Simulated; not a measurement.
**Quasiparticle gap of Ge3N4 (P6_3/m)**

How far does one-shot GW move the PBE gap of Ge3N4 (P6_3/m)?

Program: an electronic-structure code. Level of theory: PBE, then G0W0 on it, plane waves, PAW. Results are calculated unless marked as measured.

### 1. The structure

It takes space group P6_3/m (No. 176, hexagonal). Conventional cell: a = 8.051 Å, b = 8.051 Å, c = 3.084 Å, α = 90.00°, β = 90.00°, γ = 120.00°. Nearest to Ge lie 4 N at 1.83 to 1.85 Å. Nearest to N lie 3 Ge at 1.83 Å. Nearest to N lie 3 Ge at 1.84 to 1.85 Å. Farther neighbours and most contacts between anions are not listed.

Structure file:

```cif
data_structure
_symmetry_space_group_name_H-M 'P 1'
_symmetry_Int_Tables_number 1
_cell_length_a 8.0509
_cell_length_b 8.0509
_cell_length_c 3.0835
_cell_angle_alpha 90.000
_cell_angle_beta 90.000
_cell_angle_gamma 120.000
_cell_volume 173.09
loop_
_atom_site_label
_atom_site_type_symbol
_atom_site_fract_x
_atom_site_fract_y
_atom_site_fract_z
_atom_site_occupancy
Ge1 Ge 0.82915 0.23548 0.75000 1
Ge2 Ge 0.59366 0.82915 0.25000 1
Ge3 Ge 0.23548 0.40634 0.25000 1
Ge4 Ge 0.76452 0.59366 0.75000 1
Ge5 Ge 0.40634 0.17085 0.75000 1
Ge6 Ge 0.17085 0.76452 0.25000 1
N7 N 0.66667 0.33333 0.75000 1
N8 N 0.33333 0.66667 0.25000 1
N9 N 0.66963 0.97272 0.75000 1
N10 N 0.69691 0.66963 0.25000 1
N11 N 0.97272 0.30309 0.25000 1
N12 N 0.02728 0.69691 0.75000 1
N13 N 0.33037 0.02728 0.25000 1
N14 N 0.30309 0.33037 0.75000 1
```

The cell and positions are those that the Materials Project relaxed with its own functionals (PBE, PBE+U or r2SCAN), kept fixed. The default PAW set here is soft_2. Its files were made with PBE.

### 2. Bands along the symmetry lines

Levels along a band path and on the mesh show where this functional puts the band edges.

This step: DFT, PBE, plane waves, PAW.

input.yaml reads:

```yaml
crystal:
  lattice:
    - [8.0509314886, 0.0, 0.0]
    - [-4.0254657443, 6.9723111933, 0.0]
    - [0.0, 0.0, 3.08352139]
  atoms:
    - { symbol: Ge, position: [0.8291483, 0.2354845, 0.75] }
    - { symbol: Ge, position: [0.5936638, 0.8291483, 0.25] }
    - { symbol: Ge, position: [0.2354845, 0.4063362, 0.25] }
    - { symbol: Ge, position: [0.7645155, 0.5936638, 0.75] }
    - { symbol: Ge, position: [0.4063362, 0.1708517, 0.75] }
    - { symbol: Ge, position: [0.1708517, 0.7645155, 0.25] }
    - { symbol: "N", position: [0.66666667, 0.33333333, 0.75] }
    - { symbol: "N", position: [0.33333333, 0.66666667, 0.25] }
    - { symbol: "N", position: [0.6696316, 0.97271698, 0.75] }
    - { symbol: "N", position: [0.69691462, 0.6696316, 0.25] }
    - { symbol: "N", position: [0.97271698, 0.30308538, 0.25] }
    - { symbol: "N", position: [0.02728302, 0.69691462, 0.75] }
    - { symbol: "N", position: [0.3303684, 0.02728302, 0.25] }
    - { symbol: "N", position: [0.30308538, 0.3303684, 0.75] }
kpoints:
  mp_grid: { grid: [6, 6, 8] }
  band_path:
    path:
      - [[0.0, 0.0, 0.0], [0.5, 0.0, 0.0], [0.33333333, 0.33333333, 0.0], [0.0, 0.0, 0.0], [0.0, 0.0, 0.5], [0.5, 0.0, 0.5], [0.33333333, 0.33333333, 0.5], [0.0, 0.0, 0.5]]
      - [[0.5, 0.0, 0.5], [0.5, 0.0, 0.0]]
      - [[0.33333333, 0.33333333, 0.5], [0.33333333, 0.33333333, 0.0]]
    npoints: 10
hamiltonian:
  xc: pbe
scf:
  occupations: { method: fermi_dirac, width: 0.02 }
  n_extra_bands: 8
output:
  eigenvalues: true
  write_density: true
  write_potential: true
  elf: true
  volumetric_format: npy
```

On the command line:

```console
dft run input.yaml --threads 2 --pin off --max-ram 92160MiB --backend cuda --events-out ev --progress --plain --runs-dir out --devices 1 --max-vram 13GiB  # rebuilt from the run's record
```

Numbers of over 12 decimals in the logs are rounded to 6 here.

Log:

```text
scf.n_extra_bands = 8 over 62 filled bands (N_el = 124.0): the run solves 70 bands
GPUs: using 1 of 1 available (devices: 1).
Engine: dft, x86_64-unknown-linux-gnu
Pseudopotentials: kind: paw
Pseudopotential: Ge, paw, valence charge 14, recommended cutoff 420 eV (normal), Ge.paw
Pseudopotential: N, paw, valence charge 5, recommended cutoff 420 eV (normal), N.paw
Functional definition: PBE
  parameter kappa = 0.804
  parameter beta = 0.066725
  exchange = pbe_x(kappa = kappa, mu = beta*pi^2/3)
  correlation = pbe_c(beta = beta)
device memory: the entry about to start is reckoned to put 3.7 GiB on a device that reports 74.6 GiB free (of which the cap on the GPU budget leaves the run 13.0 GiB)
GPU FFT provider: cuFFT
GPU libraries: cuBLAS 13.8.2, cuFFT 12.4.0, cuSOLVER 12.3.4
Crystal: 14 atoms, lattice volume = 173.089 Å³
Basis set: ecut = 420 eV, 3377 PW (Γ)
Bands: 70, of which v1, the nominal top of the filled ones, is band 62 counted from 1 (61 counted from 0)
Symmetry: 12 space group operations
Space group: P63/m (ITA 176), of the structure as read, at distance tolerance 5.6e-5 Å
k-points: 40 of 288
Non-local potential: Ge, projectors of the file, l = 0: 2, l = 1: 2, l = 2: 3, l = 3: 1
Non-local potential: N, projectors of the file, l = 0: 2, l = 1: 2, l = 2: 1
PAW form: soft (Blöchl's): semilocal exchange-correlation on the pseudo side does not see the compensation charge
PAW one-centre angular grid: Ge, 590 points (default); XC on 64 Gauss nodes
PAW one-centre angular grid: N, 110 points (default); XC on 64 Gauss nodes
Initial density: superposition of atomic densities (neutral atoms: chi_scale 0, normalization atom), corrected by the library's trained network
Initial wavefunctions: pseudopotential atomic-orbital guess
GPU buffer pool allocated for 69984 grid points (all kernels)
GPU transforms: local potential and band sums: pruned to the plane-wave sphere, on 54×54×24
Functional: x = pbe(κ = 0.804, μ = 0.219515), c = pbe(β = 0.066725)
SCF iter   1: F=—  HF=-28841.921906 eV  |F-HF|=—  |Δ(HF+E_count)|=         —  Δρ=2.21e-3  dr2=1.02e-2  ethr=1.77e-3  ⟨swp⟩=6.5  Hψ=10620  notcnv=0
preconditioner: auto → Resta (q_TF=auto, 2.581 Å⁻¹)  ε∞=3.3  [insulator: Δε(μ)=2.202 eV  Ē_g=20.511 eV  σ=0.020 eV  W_gap=1.00  n_scr=56 (ndim 8)  ℏωp=31.4 eV  f_vac=0.076  D(μ)=0.00/eV (n_scr^D=0)  ε∞_Penn≈3.3]
SCF iter   2: F=—  HF=-28841.914988 eV  |F-HF|=—  |Δ(HF+E_count)|=   6.92e-3  Δρ=1.06e-3  dr2=2.02e-3  ethr=8.20e-6  ⟨swp⟩=2.1  Hψ=6017  notcnv=0  defer=106
SCF iter   3: F=—  HF=-28841.915407 eV  |F-HF|=—  |Δ(HF+E_count)|=   4.20e-4  Δρ=4.33e-4  dr2=4.37e-4  ethr=1.63e-6  ⟨swp⟩=2.0  Hψ=5229  notcnv=0  defer=106
SCF iter   4: F=—  HF=-28841.915501 eV  |F-HF|=—  |Δ(HF+E_count)|=   9.36e-5  Δρ=1.46e-4  dr2=7.10e-5  ethr=3.53e-7  ⟨swp⟩=2.0  Hψ=4842  notcnv=0  defer=106
SCF iter   5: F=—  HF=-28841.915688 eV  |F-HF|=—  |Δ(HF+E_count)|=   1.87e-4  Δρ=7.16e-5  dr2=1.36e-5  ethr=5.72e-8  ⟨swp⟩=2.0  Hψ=3706  notcnv=0  defer=106
SCF iter   6: F=—  HF=-28841.915696 eV  |F-HF|=—  |Δ(HF+E_count)|=   7.73e-6  Δρ=4.24e-5  dr2=4.01e-6  ethr=1.10e-8  ⟨swp⟩=2.0  Hψ=3898  notcnv=0  defer=106
SCF iter   7: F=—  HF=-28841.915697 eV  |F-HF|=—  |Δ(HF+E_count)|=   1.31e-6  Δρ=1.42e-5  dr2=2.89e-7  ethr=3.24e-9  ⟨swp⟩=2.0  Hψ=4055  notcnv=0  defer=106
SCF iter   8: F=-28841.915698 eV  HF=-28841.915698 eV  |F-HF|=8.53e-8  |Δ(HF+E_count)|=   7.26e-7  Δρ=3.56e-6  dr2=2.33e-8  ethr=8.06e-11  ⟨swp⟩=8.2  Hψ=7715  notcnv=0
SCF 1 converged in 8 iterations: F = -28841.915698 eV  dr2 = 2.33e-8
  greatest PAW one-centre occupation: 0.999 electrons in one spin orbital (limit 2), on the Ge atom at site 4 (counted from 0), in its partial waves of l = 2
device memory: the entry about to start is reckoned to put 3.0 GiB on a device that reports 73.6 GiB free (of which the cap on the GPU budget leaves the run 13.0 GiB)
NSCF: frozen V_eff on 93 k-points
SCF converged after 8 iterations
Free energy (F): -28841.915698 eV
Harris-Foulkes:  -28841.915698 eV  (|F-HF|=8.53e-8)
Internal energy: -28841.915698 eV  (E = F + TS)
E sigma→0 (E₀):  -28841.915698 eV
Fermi energy:    9.981356 eV
--- Per-component energies (eV) ---
  E_band       = -803.121343
  E_kinetic    = 1729.257174
  E_local      = -16755.614143  (includes V_loc(G=0)·N_el)
  E_nonlocal   = 2909.477689
  E_hartree    = 7196.167617
  E_xc         = -932.001111
  E_vxc        = -997.524220  (∫ρ·V_xc dr)
  E_paw        = -13169.016208  (= ΣΔE_a)
  E_vpaw       = -2081.047233  (= ΣTr[D̂ρ^β])
  E_aug_tail   = 0.002219  (compensation charges beyond the density's cutoff)
  E_ewald      = -9820.188934
  E_smearing   = -0.000000  (= −TS)
  E_closure    = -0.000000  (closes the sum)
  Σ components = -28841.915698   (vs F -28841.915698, Δ=0.00e0)
--- Band table (eV; the first three rows and the last of 40) ---
  k-point 0: bands = [... 58 lower, 8.0193, 8.4305, 8.6506, 8.8774, 11.0379, 12.3832, 12.3832, 12.5862, ... 4 higher]
  k-point 1: bands = [... 58 lower, 7.9766, 8.0974, 8.1966, 8.8357, 11.8466, 13.0345, 13.0345, 13.6795, ... 4 higher]
  k-point 2: bands = [... 58 lower, 7.7417, 7.8962, 7.8962, 8.7256, 13.1089, 13.5345, 13.5345, 14.9089, ... 4 higher]
  k-point 39: bands = [... 58 lower, 7.8511, 7.8511, 7.9189, 7.9189, 12.9044, 12.9044, 13.9257, 13.9257, ... 4 higher]
```

Wall time 7.8 s (1 × NVIDIA H100 80GB HBM3 (shared by 6 runs) with 2 threads of AMD EPYC 7R13 (Zen 3), shared host); peak memory 1.1 GiB.

Numbers from this step:

```
filled bands         : 62
gap                  : 2.161 eV
valence top at       : Γ
conduction bottom at : Γ
least direct gap     : 2.161 eV
```

Over mesh and path the gap is 2.161 eV, direct, at k = Γ.

The electronic bands at the labelled points (eV, zero at the top of the highest nominally filled band):

```csv
point,band 59,band 60,band 61,band 62,band 63,band 64,band 65,band 66
Γ,-0.86,-0.45,-0.23,0.00,2.16,3.51,3.51,3.71
halfway,-0.94,-0.47,-0.18,-0.02,2.72,3.50,3.77,3.81
M,-1.08,-0.51,-0.11,-0.05,3.25,3.49,3.90,3.95
halfway,-1.00,-0.61,-0.10,-0.06,3.40,3.60,3.87,3.94
K,-0.82,-0.82,-0.08,-0.08,3.59,3.80,3.80,3.95
halfway,-0.92,-0.51,-0.17,-0.02,2.86,3.56,3.74,3.84
Γ,-0.86,-0.45,-0.23,0.00,2.16,3.51,3.51,3.71
halfway,-1.14,-0.98,-0.98,-0.15,4.23,4.66,4.66,6.03
A,-1.21,-1.21,-1.21,-1.21,4.38,4.38,4.38,4.38
halfway,-1.18,-1.18,-0.98,-0.98,4.16,4.16,4.68,4.68
L,-1.13,-1.13,-0.88,-0.88,3.92,3.92,5.06,5.06
halfway,-1.09,-1.09,-0.91,-0.91,3.97,3.97,5.06,5.06
H,-1.03,-1.03,-0.96,-0.96,4.03,4.03,5.05,5.05
halfway,-1.16,-1.16,-0.96,-0.96,4.12,4.12,4.75,4.75
A,-1.21,-1.21,-1.21,-1.21,4.38,4.38,4.38,4.38
jump to L,-1.13,-1.13,-0.88,-0.88,3.92,3.92,5.06,5.06
halfway,-1.03,-0.96,-0.80,-0.47,4.04,4.70,5.16,5.44
M,-1.08,-0.51,-0.11,-0.05,3.25,3.49,3.90,3.95
jump to H,-1.03,-1.03,-0.96,-0.96,4.03,4.03,5.05,5.05
halfway,-1.20,-1.09,-0.68,-0.68,4.44,4.44,4.77,5.88
K,-0.82,-0.82,-0.08,-0.08,3.59,3.80,3.80,3.95
```

Electrostatic potential energy in the ab plane at fractional z = 0.250, with atoms of Ge and N within 0.2 Å of it. With pseudopotentials it is smooth inside the atoms' cores, unlike the true potential.

Values in eV, 12 rows by 16 columns, each cell a mean:
```
 14  13  12   6 -15 -11   9  12   8  -3 -11  -4   8  12  14  14
 12   8  -6 -16 -11   5  11   6 -13 -30 -29 -11   9  13  14  14
  7 -12 -31 -32 -14   1   0  -3 -23 -29 -17  -4   3  12  13  12
  2 -19 -25 -15 -15 -38 -30   0  -4  -2 -20 -41 -20  10  12  10
  7   1   3   4 -24 -29  -2  10  11   5 -25 -23   3  10  11  10
 12  12  10   2  -9  -6   5  11  13  13  10  10  10  11  12  13
 11   9  -4 -25 -30 -18   4  12  13  13  13  13  13  13  13  13
-27  -5 -19 -30 -23  -2  10  12  13  14  14  14  14  13   8 -16
-22   3  -5  -6   4  10  11  11  12  14  14  13  11   9 -16 -41
 11  12  11  11  12  11   9  10  12  13  13  11  10   9   2   2
 14  14  14  13   9  -9 -11   9  13  13  12  11  11  12  13  14
 14  14  14  11 -20 -43 -21  12  13  12  10   9  11  13  14  14
```
Columns run along a (8.1 Å; values clipped at the 3rd and 97th percentile), rows up along b (8.1 Å). Atoms in or near the plane, at fractional coordinates: Ge at (0.59, 0.83), Ge at (0.24, 0.41), Ge at (0.17, 0.76), N at (0.33, 0.67), N at (0.70, 0.67), N at (0.97, 0.30), N at (0.33, 0.03).

ELF in the ab plane at fractional z = 0.250, with atoms of Ge and N within 0.2 Å of it. It is the smooth field of the valence electrons, not physical close to the nuclei.

Values, 12 rows by 16 columns, each cell a mean:
```
0.01 0.08 0.41 0.74 0.78 0.75 0.60 0.18 0.11 0.20 0.22 0.23 0.15 0.06 0.03 0.01
0.04 0.14 0.25 0.29 0.37 0.30 0.16 0.19 0.20 0.07 0.06 0.26 0.35 0.38 0.22 0.03
0.14 0.21 0.05 0.04 0.31 0.55 0.64 0.55 0.18 0.08 0.34 0.68 0.81 0.73 0.26 0.04
0.20 0.20 0.12 0.34 0.70 0.37 0.63 0.59 0.26 0.51 0.70 0.38 0.74 0.58 0.10 0.06
0.16 0.18 0.24 0.58 0.67 0.56 0.60 0.21 0.30 0.80 0.73 0.57 0.55 0.19 0.03 0.07
0.08 0.09 0.14 0.41 0.53 0.46 0.24 0.06 0.29 0.65 0.57 0.32 0.11 0.03 0.02 0.04
0.65 0.54 0.27 0.12 0.06 0.20 0.17 0.05 0.06 0.10 0.06 0.04 0.03 0.02 0.13 0.46
0.70 0.74 0.26 0.05 0.13 0.20 0.09 0.02 0.02 0.03 0.05 0.05 0.04 0.13 0.61 0.73
0.69 0.62 0.25 0.21 0.16 0.07 0.04 0.04 0.03 0.04 0.05 0.04 0.07 0.40 0.68 0.37
0.63 0.25 0.09 0.06 0.07 0.20 0.31 0.24 0.09 0.03 0.02 0.03 0.13 0.47 0.75 0.80
0.14 0.02 0.04 0.23 0.58 0.68 0.69 0.65 0.26 0.03 0.02 0.03 0.06 0.16 0.33 0.34
0.01 0.03 0.31 0.72 0.73 0.28 0.74 0.68 0.16 0.06 0.10 0.10 0.06 0.03 0.02 0.02
```
Columns run along a (8.1 Å), rows up along b (8.1 Å). Atoms in or near the plane, at fractional coordinates: Ge at (0.59, 0.83), Ge at (0.24, 0.41), Ge at (0.17, 0.76), N at (0.33, 0.67), N at (0.70, 0.67), N at (0.97, 0.30), N at (0.33, 0.03).

[end of part 1 of 2]

[Paths, hosts, dates, memory and timing lines, banners, echoed tables and standing remarks are left out of the program output.]

[Logs are printed without paths, hosts, clocks, repeated set-up lines and the standing remarks that a program may print on its own settings, such as how far it seeks lower states.]

[Runs of the session that timed out or met a known fault of the program may be left out.]

[Cells called generated may have been cut or substituted from an entry of the Crystallography Open Database or the Materials Project.]

[Hosts, paths, dates, database ids (printed as entryN), source tags and the programs' standing remarks are cut or masked in the printed files.]

[Where an RPA ε∞ is given, it is that of the G0W0 mesh and is not shown converged in it. Names of k-points follow the symmetry that the program found, which can be lower than the space group named. Band edges on a path are those of the sampled points; other points can move an edge, and change direct to indirect where valleys lie close.]

[Hybrid gaps are those of their k-mesh and are not shown converged in it.]
